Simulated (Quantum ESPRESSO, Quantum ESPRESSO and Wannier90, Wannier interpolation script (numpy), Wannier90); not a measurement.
## Cs: Hall response at cheaper and tighter settings

Aim: repeat the whole chain for Cs with tighter settings, and see what each step buys.

Calculated with Quantum ESPRESSO and Wannier90; PBE, plane waves, spinors with spin–orbit coupling; Wannier interpolation.

### Step 1. Set-up

It takes space group Fm-3m (No. 225, cubic). Conventional cell: a = 7.897 Å, b = 7.897 Å, c = 7.897 Å, α = 90.00°, β = 90.00°, γ = 90.00°.

The cell is taken from the Materials Project. This is not the structure that the element takes at ambient conditions.

### Step 2. Self-consistent run, Quantum ESPRESSO

Without spin–orbit coupling the spin Hall conductivity of a non-magnetic crystal vanishes, so the run uses two-component states. It also sets the energy scale for the windows of the Wannier step.

Contents of scf.in:

```
&control
  calculation = 'scf', prefix = 'w', outdir = './tmp', pseudo_dir = './pseudo'
/
&system
  ibrav = 0, nat = 1, ntyp = 1
  ecutwfc = 38
  occupations = 'smearing', smearing = 'fd', degauss = 0.003675
  nbnd = 19
  noncolin = .true., lspinorb = .true.
/
&electrons
  conv_thr = 1e-09, mixing_beta = 0.4, mixing_mode = 'plain', electron_maxstep = 100
/
CELL_PARAMETERS angstrom
 0.00000000 3.94833574 3.94833574
 3.94833574 0.00000000 3.94833574
 3.94833574 3.94833574 0.00000000
ATOMIC_SPECIES
 Cs 1.0 Cs.upf
ATOMIC_POSITIONS crystal
 Cs 0.00000000 0.00000000 0.00000000
K_POINTS automatic
 4 4 4 0 0 0
```

Launch:

```
> OMP_NUM_THREADS=1 mpirun -n 4 pw.x -nk 4 -in scf.in > scf.out
```

What it wrote:

```text
[excerpt: banner, timings and solver notes left out]
Program PWSCF v.7.5 starts
     bravais-lattice index     =            0
     lattice parameter (alat)  =      10.5518  a.u.
     unit-cell volume          =     830.7471 (a.u.)^3
     number of atoms/cell      =            1
     number of atomic types    =            1
     number of electrons       =         9.00
     number of Kohn-Sham states=           19
[...]
Called by electrons:
     Called by c_bands:
     Called by *egterg:
     Called by h_psi:
                                        0.00s GPU  (      92 calls)
     General routines
     Parallel routines
=------------------------------------------------------------------------------=
   JOB DONE.
=------------------------------------------------------------------------------=
=------------------------------------------------------------------------------=
   JOB DONE.
=------------------------------------------------------------------------------=
[key lines of the parts left out:]
!    total energy              =     -46.78197356 Ry
the Fermi energy is     2.0314 ev
convergence has been achieved in   7 iterations
```

Elapsed: 6.7 s, on 4 MPI ranks of Arm Neoverse V2, shared host.

Read from the output:

- Fermi energy: 2.031 eV

The run, held to time reversal, converged; its Fermi energy lies at 2.03 eV on this program's zero.

### Step 3. States on the Wannier mesh

This interface needs every point of a uniform mesh, without symmetry, and many empty states for the outer window.

Contents of nscf.in:

```
&control
  calculation = 'nscf', prefix = 'w', outdir = './tmp', pseudo_dir = './pseudo', verbosity = 'low'
/
&system
  ibrav = 0, nat = 1, ntyp = 1
  ecutwfc = 38
  occupations = 'smearing', smearing = 'fd', degauss = 0.003675
  nbnd = 26
  noncolin = .true., lspinorb = .true.
  nosym = .true., noinv = .true.
/
&electrons
  conv_thr = 1e-09, mixing_beta = 0.4, mixing_mode = 'plain', electron_maxstep = 100, diago_full_acc = .true.
/
CELL_PARAMETERS angstrom
 0.00000000 3.94833574 3.94833574
 3.94833574 0.00000000 3.94833574
 3.94833574 3.94833574 0.00000000
ATOMIC_SPECIES
 Cs 1.0 Cs.upf
ATOMIC_POSITIONS crystal
 Cs 0.00000000 0.00000000 0.00000000
K_POINTS crystal
27
 0.0000000000 0.0000000000 0.0000000000 0.03703704
 0.0000000000 0.0000000000 0.3333333333 0.03703704
 0.0000000000 0.0000000000 0.6666666667 0.03703704
 ... (the rest of the uniform mesh)
```

Launch:

```
> OMP_NUM_THREADS=1 mpirun -n 4 pw.x -nk 4 -in nscf.in > nscf.out
```

What it wrote:

```text
[excerpt: banner, timings and solver notes left out]
[banner, memory and clock lines left out]
     bravais-lattice index     =            0
     lattice parameter (alat)  =      10.5518  a.u.
     unit-cell volume          =     830.7471 (a.u.)^3
     number of atoms/cell      =            1
     number of atomic types    =            1
     number of electrons       =         9.00
     number of Kohn-Sham states=           26
     kinetic-energy cutoff     =      38.0000  Ry
     charge density cutoff     =     152.0000  Ry
[...]
7.9407   7.9407
          k = 0.4714 0.4714 0.4714 (  3293 PWs)   bands (ev):
   -21.8845 -21.8845  -9.8311  -9.8311  -8.2294  -8.2294  -8.1759  -8.1759
     1.3222   1.3222   3.2106   3.2106   4.3399   4.3399   4.3883   4.3883
     5.5690   5.5690   5.6108   5.6108   6.2381   6.2381   7.3542   7.3542
     8.5770   8.5770
     the Fermi energy is     1.6711 ev
     (compare with:     2.0314 eV, computed in scf)
     XML data file, pseudopotentials, collected wavefunctions
                                        0.00s GPU  (     661 calls)
                                        0.00s GPU  (     661 calls)
```

Wall time 34 s (4 MPI ranks); 2.3 min of CPU time.

### Step 4. Overlaps, projections and spin matrices

Overlaps between neighbouring points give spreads and the position operator; the spin matrices serve the spin current.

Contents of pw2wan.in:

```
&inputpp
  outdir = './tmp', prefix = 'w', seedname = 'w'
  write_mmn = .true., write_amn = .true., write_spn = .true., spn_formatted = .true.
/
```

Launch:

```
> OMP_NUM_THREADS=1 mpirun -n 4 pw2wannier90.x -in pw2wan.in > pw2wannier90.out
```

What it wrote:

```text
[excerpt: banner, timings and solver notes left out]
[banner, memory and clock lines left out]
     Reading nscf_save data
     ./tmp/w.save/
     IMPORTANT: XC functional enforced from input :
     Exchange-correlation= PBE
                           (   1   4   3   4   0   0   0)
     Any further DFT definition will be discarded
     Please, verify this is what you really want
     Reading collected, re-writing distributed wavefunctions
      Spin CASE ( non-collinear )
  Wannier mode is: standalone
  -----------------
  *** Reading nnkp
  -----------------
[...]
0.000000    0.000000    0.000000  1  1  1    1.000000
[... cut ...]
  *** Compute  A projections
  Number of local k points =       27
  AMN calculated
  ---------------
  *** Compute  M
  ---------------
  Number of local k points =       27
  MMN calculated
  ------------------
  *** Compute  Spin
  ------------------
  Number of local k points =       27
  SPIN calculated
  *** Orbital terms are not computed
  *** SHC terms are not computed
  ----------------
  *** Write bands
  ----------------
  *** Plot info is not printed
  *** Parity info is not printed
  ------------
  *** Stop pp
  ------------
     Internal routines:
     Internal routines:
```

Elapsed: 4.2 s, on 4 MPI ranks; 16 s of CPU time.

### Step 5. Wannier90

The subspace is chosen for smoothness across the zone with the frozen states kept; with no localisation steps the functions are the projections of the trial orbitals on that subspace.

Contents of w.win:

```
num_wann = 8
num_bands = 18
exclude_bands = 1-8
dis_win_max = 7.44
dis_froz_max = 4.03
dis_num_iter = 100
dis_conv_tol = 1e-7
dis_mix_ratio = 0.8
num_iter = 0
conv_tol = 1e-6
conv_window = 4
num_print_cycles = 50
guiding_centres = true
spinors = true
spn_formatted = true
write_u_matrices = true
begin projections
f=0.000000,0.000000,0.000000:s;p
end projections
begin unit_cell_cart
ang
 0.00000000 3.94833574 3.94833574
 3.94833574 0.00000000 3.94833574
 3.94833574 3.94833574 0.00000000
end unit_cell_cart
begin atoms_frac
Cs 0.00000000 0.00000000 0.00000000
end atoms_frac
mp_grid = 3 3 3
begin kpoints
 0.0000000000 0.0000000000 0.0000000000
 0.0000000000 0.0000000000 0.3333333333
 0.0000000000 0.0000000000 0.6666666667
 ... (the rest of the uniform mesh)
end kpoints
```

Launch:

```
> OMP_NUM_THREADS=1 mpirun -n 4 wannier90.x w > wannier90.out
```

What it wrote:

```text
[excerpt: banners, tables of k-points and intermediate centres left out]
                                    SYSTEM
                                    ------
                              Lattice Vectors (Ang)
                    a_1     0.000000   3.948336   3.948336
                    a_2     3.948336   0.000000   3.948336
                    a_3     3.948336   3.948336   0.000000
                   Unit Cell Volume:     123.10402  (Ang^3)
                        Reciprocal-Space Vectors (Ang^-1)
                    b_1    -0.795675   0.795675   0.795675
[...]
 All done: wannier90 exiting
```

Wannier90's subspace iteration was stopped at its cap, which is common practice; the check of the interpolation is the first test of the model.

This step gave:

| Item | Value |
| --- | --- |
| gauge-invariant spread | 34.59 Å² |
| diagonal spread | 116.7 Å² |
| off-diagonal spread | 50.16 Å² |
| total spread | 201.4 Å² |

Interpolated by postw90 (geninterp) along a path through the zone, the model misses the run's bands near the Fermi energy by 148 meV r.m.s. (488 meV at most).

### Step 6. Berry-phase sums

Now the model is summed over the zone. Several meshes show the convergence; the finer ones use the symmetry of the state to skip equivalent points.

A script takes Wannier90's subspace and gauge as they are, with no iterations of its own, and reads the exact spin matrices. Pairs of states closer than 0.02 eV are damped in the spin and orbital sums (the key broadening serves the optics alone). Meshes are rounded to multiples of the Wannier mesh, and the results are averaged over the point group, which imposes its zeros and equalities. 

Contents of berry.in:

```
seed = w
model = wannier90
reduce_mesh = true
fermi_energy = 2.03135
temperature = 100
threads = 4
electrons = 1
meshes = 21 21 21  45 45 45  69 69 69
outer_window = 0.16 7.44
frozen_window = 0.16 4.03
broadening = 0.1
```

Launch:

```
> python berry.py berry.in
```

What it wrote:

```text
Wannier interpolation of Berry-phase quantities

 bands 18, functions 8, k-points 27 (3 3 3), neighbours 8
 states in the outer window: 14 to 16; frozen: 2 to 6
 subspace: Omega_I = 34.5878 A^2 [...]; least singular value of the projections 1.41e-11; [...]; share on the trial orbitals 0.4807
 total spread 197.9743 A^2
   n      centre (A)                     spread (A^2)
   1    0.0000    0.0000    0.0000     8.8389
   2    0.0000    0.0000    0.0000     8.8391
   3   -0.0008    0.0073   -0.8622    29.5158
   4    0.5978   -0.4972   -0.3571    31.3679
   5    0.8783   -0.0132   -0.0031    28.5083
   6    0.8634   -0.0034   -0.0233    29.3813
[...]
sums are averaged over 96 operations of the point group (48 with time reversal)
 Fermi level of the model for 1 electrons at 100 K: 2.0340 eV (+3 meV from the typed one)
 model ready after 0 s

 anomalous Hall conductivity at the Fermi level (S/cm)
   mesh            T = 0: yz          zx          xy    |  T: yz          zx          xy       seconds   points summed
   21   21   21          0.0         0.0         0.0  |         0.0         0.0         0.0       0.4      9261
   45   45   45          0.0         0.0         0.0  |         0.0         0.0         0.0       0.2      3240
   69   69   69          0.0         0.0         0.0  |         0.0         0.0         0.0       0.4      9828
 mesh 21 21 21: spin Hall z:xy x:yz y:zx      71.6      71.6      71.6; orbital     -30.0     -30.0     -30.0; Nernst   0.000   0.000   0.000
 mesh 45 45 45: spin Hall z:xy x:yz y:zx      15.7      15.7      15.7; orbital     -41.0     -41.0     -41.0; Nernst   0.000   0.000   0.000
 mesh 69 69 69: spin Hall z:xy x:yz y:zx      35.6      35.6      35.6; orbital     -39.4     -39.4     -39.4; Nernst   0.000   0.000   0.000
 largest part removed by the averaging on the shifted mesh 21 21 21 (noise of model and mesh): ahc 33, shc 150, ohc 35

 at the Fermi level, T = 100 K: states below 1.000, density of states 1.377 /eV a cell
[...]
plasma energies xx yy zz (eV):    3.068    3.068    3.068
[...]
spin Hall conductivity ((hbar/e) S/cm); rows current, columns field
   x         0.0        0.0        0.0
             0.0        0.0       35.6
             0.0      -35.6        0.0
   y         0.0        0.0      -35.6
             0.0        0.0        0.0
            35.6        0.0        0.0
   z         0.0       35.6        0.0
           -35.6        0.0        0.0
             0.0        0.0        0.0
 orbital (atom-centred) Hall conductivity ((hbar/e) S/cm); rows current, columns field
   x         0.0        0.0        0.0
             0.0        0.0      -39.4
             0.0       39.4        0.0
   y         0.0        0.0       39.4
             0.0        0.0        0.0
           -39.4        0.0        0.0
   z         0.0      -39.4        0.0
            39.4        0.0        0.0
             0.0        0.0        0.0
[...]
done after 1 s
```

It took 1.6 s on 4 threads; peak memory 0.08 GiB.

The model misses the run's bands near the Fermi energy by more than 50 meV r.m.s. or 400 meV, so its sums are not taken as properties.

Numbers from this step:

| Property | Result |
| --- | --- |
| least singular value of the projections | 1.41e-11 |
| miss along the path near the Fermi energy, r.m.s. | 0.1475 eV |
| miss along the path near the Fermi energy, largest | 0.4882 eV |

### Step 7. SCF on spinors, Quantum ESPRESSO

The chain is run anew with the cutoff, the self-consistent mesh and the top of the frozen window raised together, so their effects aren't told apart.

Edit scf.in of step 2 so:

```diff
@@ -5,3 +5,3 @@
   ibrav = 0, nat = 1, ntyp = 1
-  ecutwfc = 38
+  ecutwfc = 43
   occupations = 'smearing', smearing = 'fd', degauss = 0.003675
@@ -22,2 +22,2 @@
 K_POINTS automatic
- 4 4 4 0 0 0
+ 5 5 5 0 0 0
```

Launch:

```
> OMP_NUM_THREADS=1 mpirun -n 4 pw.x -nk 4 -in scf.in > scf.out
```

What it wrote:

```text
[excerpt: banner, timings and solver notes left out]
[banner, memory and clock lines left out]
     bravais-lattice index     =            0
     lattice parameter (alat)  =      10.5518  a.u.
     unit-cell volume          =     830.7471 (a.u.)^3
     number of atoms/cell      =            1
     number of atomic types    =            1
     number of electrons       =         9.00
     number of Kohn-Sham states=           19
[...]
The total energy is F=E-TS. E is the sum of the following terms:
     one-electron contribution =     -18.60107077 Ry
     hartree contribution      =      10.38578912 Ry
     xc contribution           =     -13.68326874 Ry
     ewald contribution        =     -24.88675988 Ry
     convergence has been achieved in   7 iterations
     XML data file, charge density, pseudopotentials, collected wavefunctions
                                        0.00s GPU  (     162 calls)
                                        0.00s GPU  (     162 calls)
[key lines of the parts left out:]
!    total energy              =     -46.78562442 Ry
the Fermi energy is     2.0022 ev
```

Wall time 8.9 s (4 MPI ranks); 35 s of CPU time.

Numbers from this step:

| Item | Value |
| --- | --- |
| Fermi energy | 2.002 eV |

The run, held to time reversal, converged; its Fermi energy lies at 2.00 eV on this program's zero.

Against the run before, the free energy moves by -50 meV an atom.

### Step 8. Wannier90

Wannier90 is run for this member, with no localisation steps.

Edit w.win of step 5 so:

```diff
@@ -3,4 +3,4 @@
 exclude_bands = 1-8
-dis_win_max = 7.44
-dis_froz_max = 4.03
+dis_win_max = 7.42
+dis_froz_max = 4.28
 dis_num_iter = 100
```

Launch:

```
> OMP_NUM_THREADS=1 mpirun -n 4 wannier90.x w > wannier90.out
```

What it wrote:

```text
[excerpt: banners, tables of k-points and intermediate centres left out]
                                    SYSTEM
                                    ------
                              Lattice Vectors (Ang)
                    a_1     0.000000   3.948336   3.948336
                    a_2     3.948336   0.000000   3.948336
                    a_3     3.948336   3.948336   0.000000
                   Unit Cell Volume:     123.10402  (Ang^3)
                        Reciprocal-Space Vectors (Ang^-1)
                    b_1    -0.795675   0.795675   0.795675
[...]
 All done: wannier90 exiting
```

Wannier90's subspace iteration was stopped at its cap, which is common practice; the check of the interpolation is the first test of the model.

Numbers from this step:

| Property | Result |
| --- | --- |
| gauge-invariant spread | 34.61 Å² |
| diagonal spread | 122.2 Å² |
| off-diagonal spread | 50.00 Å² |
| total spread | 206.8 Å² |

Interpolated by postw90 (geninterp) along a path through the zone, the model misses the run's bands near the Fermi energy by 144 meV r.m.s. (470 meV at most).

### Step 9. Interpolation on dense meshes

The same sums are made on Wannier90's model.

Contents of berry.in:

```
seed = w
model = wannier90
reduce_mesh = true
fermi_energy = 2.00215
temperature = 100
threads = 4
electrons = 1
meshes = 21 21 21  45 45 45  69 69 69
outer_window = 0.16 7.42
frozen_window = 0.16 4.28
broadening = 0.1
```

Launch:

```
> python berry.py berry.in
```

What it wrote:

```text
Wannier interpolation of Berry-phase quantities

 bands 18, functions 8, k-points 27 (3 3 3), neighbours 8
 states in the outer window: 14 to 16; frozen: 2 to 6
 subspace: Omega_I = 34.6122 A^2 [...]; least singular value of the projections 2.40e-11; [...]; share on the trial orbitals 0.4793
 total spread 204.2801 A^2
   n      centre (A)                     spread (A^2)
   1    0.0000    0.0000    0.0000     8.8339
   2    0.0000    0.0000    0.0000     8.8337
   3    0.0026   -0.0025    0.8830    31.4014
   4    0.2429   -0.2205    1.0978    32.5726
   5    0.4318   -0.0056    0.4532    29.6404
   6   -0.8707    0.0255    0.0051    29.2642
[...]
sums are averaged over 96 operations of the point group (48 with time reversal)
 Fermi level of the model for 1 electrons at 100 K: 1.9537 eV (-48 meV from the typed one)
 model ready after 0 s

 anomalous Hall conductivity at the Fermi level (S/cm)
   mesh            T = 0: yz          zx          xy    |  T: yz          zx          xy       seconds   points summed
   21   21   21          0.0         0.0         0.0  |         0.0         0.0         0.0       0.4      9261
   45   45   45          0.0         0.0         0.0  |         0.0         0.0         0.0       0.2      3240
   69   69   69          0.0         0.0         0.0  |         0.0         0.0         0.0       0.5      9828
 mesh 21 21 21: spin Hall z:xy x:yz y:zx      28.6      28.6      28.6; orbital     -19.1     -19.1     -19.1; Nernst   0.000   0.000   0.000
 mesh 45 45 45: spin Hall z:xy x:yz y:zx      26.5      26.5      26.5; orbital     -15.6     -15.6     -15.6; Nernst   0.000   0.000   0.000
 mesh 69 69 69: spin Hall z:xy x:yz y:zx      27.6      27.6      27.6; orbital     -17.0     -17.0     -17.0; Nernst   0.000   0.000   0.000
 largest part removed by the averaging on the shifted mesh 21 21 21 (noise of model and mesh): ahc 27, shc 92, ohc 43

 at the Fermi level, T = 100 K: states below 1.000, density of states 1.186 /eV a cell
[...]
plasma energies xx yy zz (eV):    3.089    3.089    3.089
[...]
spin Hall conductivity ((hbar/e) S/cm); rows current, columns field
   x         0.0        0.0        0.0
             0.0        0.0       27.6
             0.0      -27.6        0.0
   y         0.0        0.0      -27.6
             0.0        0.0        0.0
            27.6        0.0        0.0
   z         0.0       27.6        0.0
           -27.6        0.0        0.0
             0.0        0.0        0.0
 orbital (atom-centred) Hall conductivity ((hbar/e) S/cm); rows current, columns field
   x         0.0        0.0        0.0
             0.0        0.0      -17.0
             0.0       17.0        0.0
   y         0.0        0.0       17.0
             0.0        0.0        0.0
           -17.0        0.0        0.0
   z         0.0      -17.0        0.0
            17.0        0.0        0.0
             0.0        0.0        0.0
[...]
done after 1 s
```

Wall time 1.8 s (4 threads); peak memory 0.08 GiB; 4.2 s of CPU time.

The model misses the run's bands near the Fermi energy by more than 50 meV r.m.s. or 400 meV, so its sums are not taken as properties.

This step gave:

```
least singular value of the projections            : 2.40e-11
miss along the path near the Fermi energy, r.m.s.  : 0.1437 eV
miss along the path near the Fermi energy, largest : 0.4701 eV
```

[end of part 1 of 2]

[Logs and program files are shortened in this print: banners, set-up blocks, solver, clock and traceback lines can be left out without a mark of their own.]

[Logs are printed without paths, hosts, clocks, repeated set-up lines and the standing remarks that a program may print on its own settings, such as how far it seeks lower states.]

[Hosts, paths, dates, database ids (printed as entryN), source tags and the programs' standing remarks are cut or masked in the printed files.]

[Where a cell is said to come from a database of computed structures, the database is the Materials Project.]

[Lattice constants of own cells that a recipe calls measured were typed without a cited source.]
